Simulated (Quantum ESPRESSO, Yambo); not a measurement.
# CuCl (Nantokite): G0W0 on several meshes in Yambo, part 2 of 2

Wanted: mesh dependence of G0W0 for CuCl (Nantokite).

Quantum ESPRESSO 7.5 and Yambo 5.3.0; PBE and many-body steps on it, plane waves. Known limits of the many-body steps: not at the basis limit; d shell near the gap, gap tends to lie low; coarse k mesh.

So far. Step 4 (2×2×2): The gap on the mesh goes from 0.53 eV to 0.53 eV, a correction of −0.01 eV. Step 5 (Empty states on the mesh, 6×6×6 mesh, 130 bands): On this mesh the gap is 0.533 eV.

The database entry behind the starting cell differs from later determinations by our own check (0.1 to 0.3 % short, probably kX units), so it need not match the best structure at ambient conditions.

In doubt: a PseudoDojo file used here is known to give poor structures and forces, which bears on pressures, cells, forces and phonons.

## 6. Conversion and set-up

This step: Yambo 5.3.0; conversion and set-up on PBE, plane waves, norm-conserving pseudopotentials.

Launch:

```
$ (cd o/x.save; p2y > p2y.log; mv SAVE ../..); yambo > setup.log
```

The log of the run:

```text
 Yambo, version 5.3.0

 [02] CORE Variables Setup
 =========================

  [02.01] Unit cells
  ==================

  Cell kind             :  FCC
  Atoms in the cell     :  Cu  Cl
  number of Cu atoms    :  1
  number of Cl atoms    :  1

  List of atomic masses
  Mass of Cu    :  63.54600
  Mass of Cl    :  35.45000

  List of atomic coordinates    : [cc]
  Cu1       :  0.000000  0.000000  0.000000  order 1
  Cl1       :  2.553823  2.553823  2.553823  order 2

  Alat factors          :  5.107646  5.107646  5.107646 [a.u.]
  Direct lattice volume :  266.4971 [a.u.]
[...]
Q [ 1]         [rlu]:  0.000000  0.000000  0.000000
 Q [ 2]         [rlu]: -0.24530E-16 -0.24530E-16  0.16667
 Q [ 3]         [rlu]: -0.49061E-16 -0.49061E-16  0.33333
[...]
Q [ 8]         [rlu]:  0.76942E-17  0.16667     -0.33333
 Q [ 9]         [rlu]:  0.49061E-16  0.16667     -0.16667
 Q [10]         [rlu]: -0.63549E-17  0.33333      0.33333
     [... 4 further rows ...]
 Q [15]         [rlu]:  0.166667  0.333333 -0.333333
 Q [16]         [rlu]:  0.166667 -0.500000 -0.333333

  [03.01] X indexes
  =================

   [03.01.01] Sigma indexes
   ========================

 [06] Game Over & Game summary
```

Hardware: 1 MPI rank of Arm Neoverse V1, shared host.

## 7. 6×6×6

This step: G0W0 on PBE, plane waves, norm-conserving pseudopotentials.

Input file gw14.in:

```
HF_and_locXC
gw0
dyson
ppa
em1d
rim_cut
RandQpts= 1000000
RandGvec= 1 RL
EXXRLvcs= 84 Ry
VXCRLvcs= 336 Ry
Chimod= "HARTREE"
% BndsRnXp
 1 | 130 |
%
NGsBlkXp= 15.5 Ry
% LongDrXp
 1 | 1 | 1 |
%
% GbndRnge
 1 | 130 |
%
DysSolver= "n"
ExtendOut
PPAPntXp= 27.21138 eV
% QPkrange
 1 | 1 | 12 | 15 |
%
```

Launch:

```
$ OMP_NUM_THREADS=1 mpirun -n 4 yambo -F gw14.in -J gw14 -C gw14 > gw14.log
```

The log of the run:

```text
 Yambo, version 5.3.0

 [02] CORE Variables Setup
 =========================

  [... cell, symmetries and grids as in the set-up ...]

  [02.05] Energies & Occupations
  ==============================

  [X] === General ===
  [X] Electronic Temperature                        :  0.000000  0.000000 [eV K]
  [X] Bosonic    Temperature                        :  0.000000  0.000000 [eV K]
  [X] Finite Temperature mode                       : no
  [X] El. density                                   :  0.65838E+24 [cm-3]
  [X] Fermi Level                                   :  7.622151 [eV]

  [X] === Gaps and Widths ===
  [X] Conduction Band Min                           :  0.533284 [eV]
  [X] Valence Band Max                              :  0.000000 [eV]
  [X] Filled Bands                                  :  13
  [X] Empty Bands                                   :   14  130
  [X] Direct Gap                                    :  0.533284 [eV]
  [X] Direct Gap localized at k                     :  1
  [X] Indirect Gap                                  :  0.533284 [eV]
  [X] Indirect Gap between kpts                     :  1  1
  [X] Last valence band width                       :  1.105528 [eV]
  [X] 1st conduction band width                     :  4.166301 [eV]

 [03] Transferred momenta grid and indexing
 ==========================================

 IBZ Q-points                                      :  16
 BZ  Q-points                                      :  216

 K/Q-points units:
 rlu = crystal or reduced units; cc = cartesian coordinates; iku = interal k-units

 Q [ 1]         [rlu]:  0.000000  0.000000  0.000000
 Q [ 2]         [rlu]: -0.24530E-16 -0.24530E-16  0.16667
 Q [ 3]         [rlu]: -0.49061E-16 -0.49061E-16  0.33333
[...]
================================================

 [VXC] Plane waves :  27725
 [EXS] Plane waves :   3527

 QP @ state[ 1 ] K range:  1  1
 QP @ state[ 1 ] b range:  12  15

 [xc] Functional : Perdew, Burke & Ernzerhof(X)+Perdew, Burke & Ernzerhof(C)
 [xc] LIBXC used to calculate xc functional
  PP Number of Atomic Species                      :  2
  NLCC RL compoments                               :  27725
  PP Number of Atomic Species                      :  2
  NLCC RL compoments                               :  27725

 [xc] E_xc :  -20.64535 [Ha]
      E_xc :  -41.29071 [Ry]

  Local XC kind (lXC) : Perdew, Burke & Ernzerhof(X)+Perdew, Burke & Ernzerhof(C)
  Non-Local XC kind (nlXC) : Hartree-Fock

  Corrections @ K [1] :  [eV]
 <12|nlXC|12> = -35.77240 -0.93579E-17 <12|lXC|12> = -28.88888  0.11329E-14
 <13|nlXC|13> = -35.77237  0.90533E-17 <13|lXC|13> = -28.88888  0.94408E-16
 <14|nlXC|14> = -6.114150 -0.27780E-18 <14|lXC|14> = -10.30406  0.47204E-16
 <15|nlXC|15> = -6.023888  0.17322E-18 <15|lXC|15> = -11.25173 -0.94408E-16

 [08] Dyson equation: Newton solver
 ==================================

  [08.01] G0W0 (W PPA)
  ====================

  [  GW  ] Bands range     :    1  130
  [GW/PPA] G damping       :  0.100000 [eV]

  QP @ state[ 1 ] K range:  1  1
  QP @ state[ 1 ] b range:  12  15

   Sc/G bands                                       :    1  130
   Sc/G damping                                     :  0.100000 ev
   Sc bands terminator                              : no
   Sx RL components                                 :   3527

   QP @ state[ 1 ] K range                          :  1  1
   QP @ state[ 1 ] b range                          :  12  15
   GF energies kind                                 : Perdew, Burke & Ernzerhof(X)+Perdew, Burke & Ernzerhof(C)
   GF WF`s kind                                     : Perdew, Burke & Ernzerhof(X)+Perdew, Burke & Ernzerhof(C)
   Xs energies kind                                 : Perdew, Burke & Ernzerhof(X)+Perdew, Burke & Ernzerhof(C)
   Xs WF`s kind                                     : Perdew, Burke & Ernzerhof(X)+Perdew, Burke & Ernzerhof(C)

 [11] Game Over & Game summary
```

Hardware: 4 MPI ranks.

This step gave:

| Quantity | Value |
| --- | --- |
| G0W0 gap on the points computed | 1.240 eV |
| starting gap on the mesh | 0.5333 eV |
| k of the valence top | 0, 0, 0 |
| k of the conduction bottom | 0, 0, 0 |
| least direct G0W0 gap on the computed points | 1.240 eV |
| Z at the valence top | 0.7482 |
| Z at the conduction bottom | 0.8212 |

Against G0W0 in Yambo (2×2×2 mesh, 130 bands, screening to 210.9 eV, Godby-Needs plasmon pole), the gap moves by +0.712 eV.

## 8. Side by side

| run | mesh | bands | screening cutoff (eV) | DFT gap (eV) | gap on the mesh (eV) | direct (eV) |
| --- | --- | --- | --- | --- | --- | --- |
| 2×2×2 | 2×2×2 | 130 | 210.9 | 0.533 | 0.528 | 0.528 |
| 6×6×6 | 6×6×6 | 130 | 210.9 | 0.533 | 1.240 | 1.240 |

## 9. What came out

| Quantity | Value |
| --- | --- |
| 2×2×2 | 0.528 eV |
| 6×6×6 | 1.240 eV |
| known limits | not at the basis limit; d shell near the gap, gap tends to lie low; coarse k mesh |

In words: 6×6×6: +0.712 eV against 2×2×2. Bands and cutoff are finite, so the gap is not at the basis limit. The miss can reach some tenths of an eV and take either sign; the mesh is an error of its own. In the G0W0 runs levels were corrected at 1 k point alone, so a gap called «on the mesh» is the least over those, and an edge elsewhere would be missed. The 2×2×2 mesh is coarse for this cell, which bears on the long-range parts of exchange and screening. A d shell, filled or nearly so, lies near the gap. One-shot GW converges very slowly in bands there, not always from below, and on a semilocal start the gap tends to come out low; starts rich in exact exchange can overshoot instead.

[Paths, hosts, dates, memory and timing lines, banners, echoed tables and standing remarks are left out of the program output.]

[Logs are printed without paths, hosts, clocks, repeated set-up lines and the standing remarks that a program may print on its own settings, such as how far it seeks lower states.]

[Runs of the session that timed out or met a known fault of the program may be left out.]

[Hosts, paths, dates, database ids (printed as entryN), source tags and the programs' standing remarks are cut or masked in the printed files.]
